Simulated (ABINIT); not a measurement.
# MgF2 (Sellaite): a self-consistent loop beyond G0W0, cycle by cycle, part 2 of 2

Wanted: G0W0 and self-consistent gaps of MgF2 (Sellaite), with the cost of the cycles.

ABINIT 10.8.3; PBEsol and many-body steps on it, plane waves. Known limits of the many-body steps: not at the basis limit; coarse k mesh.

So far. Step 10 (evGW, cycle 1): Against G0W0 in ABINIT (2×2×4 mesh, 67 bands, screening to 106.1 eV, Godby-Needs plasmon pole), the gap moves by +1.474 eV. Step 13 (evGW, cycle 2): Against the cycle before, the gap moves by +0.101 eV.

### Step 16. evGW, cycle 3

This step: evGW on PBEsol, plane waves, norm-conserving pseudopotentials.

run.abi reads:

```
acell 3*1.0 Angstrom
rprim 
  4.625000000000 0.000000000000 0.000000000000
  0.000000000000 4.625000000000 0.000000000000
  0.000000000000 0.000000000000 3.052000000000
ntypat 2
znucl 12 9
natom 6
typat 1 1 2 2 2 2
xred 
  0.000000000000 0.000000000000 0.000000000000
  0.500000000000 0.500000000000 0.500000000000
  0.303000000000 0.303000000000 0.000000000000
  0.197000000000 0.803000000000 0.500000000000
  0.697000000000 0.697000000000 0.000000000000
  0.803000000000 0.197000000000 0.500000000000
pp_dirpath "pseudos"
pseudos "Mg.upf, F.upf"
ecut 38
ngkpt 2 2 4
nshiftk 1
shiftk 0 0 0
kptopt 1
chksymbreak 0
istwfk *1
occopt 1
irdwfk 1
optdriver 4
nband 67
gwcalctyp 10
ecutsigx 38
symsigma 1
nkptgw 9
kptgw 
  0.0000000000 0.0000000000 0.0000000000
  0.5000000000 0.0000000000 0.0000000000
  0.5000000000 0.5000000000 0.0000000000
  0.0000000000 0.0000000000 0.2500000000
  0.5000000000 0.0000000000 0.2500000000
  0.5000000000 0.5000000000 0.2500000000
  0.0000000000 0.0000000000 0.5000000000
  0.5000000000 0.0000000000 0.5000000000
  0.5000000000 0.5000000000 0.5000000000
bdgw 
  13 30
  13 30
  13 30
  13 30
  13 30
  13 30
  13 30
  13 30
  13 30
ecuteps 3.9
irdscr 1
ppmodel 1
irdqps 1
indata_prefix "in"
outdata_prefix "out"
tmpdata_prefix "tmp"
```

The run is started by

```sh
$ OMP_NUM_THREADS=1 mpirun -n 8 abinit run.abi > log
```

Run time: 37 s. Hardware: 8 MPI ranks of Arm Neoverse V1, shared host; peak memory 3 GiB; 4.9 min of CPU time.

This step gave:

```yaml
quasiparticle_gap_on_the_mesh: 12.95 eV
gap_of_the_density_functional_on_the_mesh: 6.970 eV
k_of_the_valence_top: 0, 0, 0
k_of_the_conduction_bottom: 0, 0, 0
least_direct_quasiparticle_gap_on_the_computed_points: 12.95 eV
```

Against the cycle before, the gap moves by +0.011 eV.

### Step 17. Screening, 2×2×4 mesh, 67 bands, screening to 106.1 eV

This step: RPA screening on PBEsol, plane waves, norm-conserving pseudopotentials.

run.abi reads:

```
acell 3*1.0 Angstrom
rprim 
  4.625000000000 0.000000000000 0.000000000000
  0.000000000000 4.625000000000 0.000000000000
  0.000000000000 0.000000000000 3.052000000000
ntypat 2
znucl 12 9
natom 6
typat 1 1 2 2 2 2
xred 
  0.000000000000 0.000000000000 0.000000000000
  0.500000000000 0.500000000000 0.500000000000
  0.303000000000 0.303000000000 0.000000000000
  0.197000000000 0.803000000000 0.500000000000
  0.697000000000 0.697000000000 0.000000000000
  0.803000000000 0.197000000000 0.500000000000
pp_dirpath "pseudos"
pseudos "Mg.upf, F.upf"
ecut 38
ngkpt 2 2 4
nshiftk 1
shiftk 0 0 0
kptopt 1
chksymbreak 0
istwfk *1
occopt 1
irdwfk 1
optdriver 3
nband 67
ecuteps 3.9
inclvkb 2
awtr 1
symchi 1
gwcalctyp 10
mbpt_sciss 6.495 eV
nqptdm 1
qptdm 
  0 0 0
indata_prefix "in"
outdata_prefix "out"
tmpdata_prefix "tmp"
```

The job ended after 6.5 s (8 MPI ranks; peak memory 1.7 GiB).

Numbers from this step:

```yaml
eps_infinity_with_local_fields_on_this_mesh_along_the_program_s_q_direction: 1.689
the_same_without_local_fields: 1.734
plasma_frequency: 31.84 eV
plane_waves_in_the_screening_matrix: 161
```

This screening uses the functional's bands under a rigid shift, the mean opening of the cycle before.

### Step 18. Screening, 2×2×4 mesh, 67 bands, screening to 106.1 eV

This step: RPA screening on PBEsol from quasiparticle energies, plane waves, norm-conserving pseudopotentials.

run.abi: that of step 17 with these lines changed.

```diff
@@ -33,7 +33,14 @@
 symchi 1
+irdqps 1
 gwcalctyp 10
-mbpt_sciss 6.495 eV
-nqptdm 1
+nqptdm 8
 qptdm 
-  0 0 0
+  0.5000000000 0.0000000000 0.0000000000
+  0.5000000000 0.5000000000 0.0000000000
+  0.0000000000 0.0000000000 0.2500000000
+  0.5000000000 0.0000000000 0.2500000000
+  0.5000000000 0.5000000000 0.2500000000
+  0.0000000000 0.0000000000 0.5000000000
+  0.5000000000 0.0000000000 0.5000000000
+  0.5000000000 0.5000000000 0.5000000000
 indata_prefix "in"
```

mrgscr.stdin reads:

```
2
merged
q0_SCR
out_SCR
1
```

The run is started by

```sh
$ OMP_NUM_THREADS=1 mpirun -n 8 abinit run.abi > log; mrgscr < mrgscr.stdin
```

Run time: 8.6 s. Hardware: 8 MPI ranks; peak memory 1.4 GiB.

This step gave:

```yaml
plasma_frequency: 31.84 eV
plane_waves_in_the_screening_matrix: 161
```

This screening reads the quasiparticle levels of the cycle before.

### Step 19. evGW, cycle 4

This step: evGW on PBEsol, plane waves, norm-conserving pseudopotentials.

run.abi: that of step 18 with these lines changed.

```diff
@@ -27,12 +27,10 @@
 irdwfk 1
-optdriver 3
+optdriver 4
 nband 67
-ecuteps 3.9
-inclvkb 2
-awtr 1
-symchi 1
-irdqps 1
 gwcalctyp 10
-nqptdm 8
-qptdm 
+ecutsigx 38
+symsigma 1
+nkptgw 9
+kptgw 
+  0.0000000000 0.0000000000 0.0000000000
   0.5000000000 0.0000000000 0.0000000000
@@ -45,2 +43,16 @@
   0.5000000000 0.5000000000 0.5000000000
+bdgw 
+  13 30
+  13 30
+  13 30
+  13 30
+  13 30
+  13 30
+  13 30
+  13 30
+  13 30
+ecuteps 3.9
+irdscr 1
+ppmodel 1
+irdqps 1
 indata_prefix "in"
```

The run is started by

```sh
$ OMP_NUM_THREADS=1 mpirun -n 8 abinit run.abi > log
```

Run time: 36 s. Hardware: 8 MPI ranks; peak memory 3 GiB.

Numbers from this step:

```yaml
quasiparticle_gap_on_the_mesh: 12.95 eV
gap_of_the_density_functional_on_the_mesh: 6.970 eV
k_of_the_valence_top: 0, 0, 0
k_of_the_conduction_bottom: 0, 0, 0
least_direct_quasiparticle_gap_on_the_computed_points: 12.95 eV
```

Against the cycle before, the gap moves by +0.000 eV.

### Step 20. Side by side

Times are wall times on 8 MPI ranks of Arm Neoverse V1, shared host, good to a factor of about two. A run's time includes the screening step that it read.

```csv
run,mesh,bands,screening cutoff (eV),DFT gap (eV),gap on the mesh (eV),direct (eV),ε∞ used,time
G0W0,2×2×4,67,106.1,6.970,11.367,11.367,1.95,16 s
"evGW0, cycle 1",2×2×4,67,106.1,6.970,12.069,12.069,1.95,49 s
"evGW0, cycle 2",2×2×4,67,106.1,6.970,11.985,11.985,1.95,49 s
"evGW0, cycle 3",2×2×4,67,106.1,6.970,11.980,11.980,1.95,49 s
"evGW, cycle 1",2×2×4,67,106.1,6.970,12.841,12.841,1.72,51 s
"evGW, cycle 2",2×2×4,67,106.1,6.970,12.942,12.942,1.69,51 s
"evGW, cycle 3",2×2×4,67,106.1,6.970,12.953,12.953,1.69,52 s
"evGW, cycle 4",2×2×4,67,106.1,6.970,12.953,12.953,1.69,51 s
```

### Step 21. Outcome

```json
{"G0W0": "11.367 eV", "evGW0, cycle 1": "12.069 eV", "evGW0, cycle 2": "11.985 eV", "evGW0, cycle 3": "11.980 eV", "evGW, cycle 1": "12.841 eV", "evGW, cycle 2": "12.942 eV", "evGW, cycle 3": "12.953 eV", "evGW, cycle 4": "12.953 eV", "known limits": "not at the basis limit; coarse k mesh"}
```

**Reading.** Only the bands that the input lists are updated; the others, empty or deep, keep the functional's energies or take a rigid shift. The evGW loop starts from the last levels of evGW0, so its cycles and time come on top of those. evGW0 ends at 11.98 eV, +0.61 eV from G0W0, after 3 cycles that took 1.8 min beside the first screening; the last moved the gap by 0.005 eV. evGW ends at 12.95 eV, +1.59 eV from G0W0, after 4 cycles that took 3.4 min beside the first screening; the last moved the gap by 0.000 eV. The first cycle of evGW0 takes the full correction, without the factor Z, so it overshoots the one-shot value. Bands and cutoff are finite, so the gap is not at the basis limit. The miss can reach some tenths of an eV and take either sign; the mesh is an error of its own. The 2×2×4 mesh is coarse for this cell, which bears on the long-range parts of exchange and screening. In the updated screening the q = 0 part is built from Kohn-Sham bands under a rigid shift, the other q from the quasiparticle levels.

[Paths, hosts, dates, memory and timing lines, banners, echoed tables and standing remarks are left out of the program output.]

[Logs are printed without paths, hosts, clocks, repeated set-up lines and the standing remarks that a program may print on its own settings, such as how far it seeks lower states.]

[Runs of the session that timed out or met a known fault of the program may be left out.]

[Hosts, paths, dates, database ids (printed as entryN), source tags and the programs' standing remarks are cut or masked in the printed files.]

[G0W0 gaps are taken among the corrected bands and points alone; a level outside them can change the order at an edge.]

[Where the unnamed code stands beside ABINIT at settings called matched, ABINIT's density can come from a denser mesh and the files from another edition; pairs whose starting gaps differed by over 0.03 eV were left out, so agreement reads better than it is.]
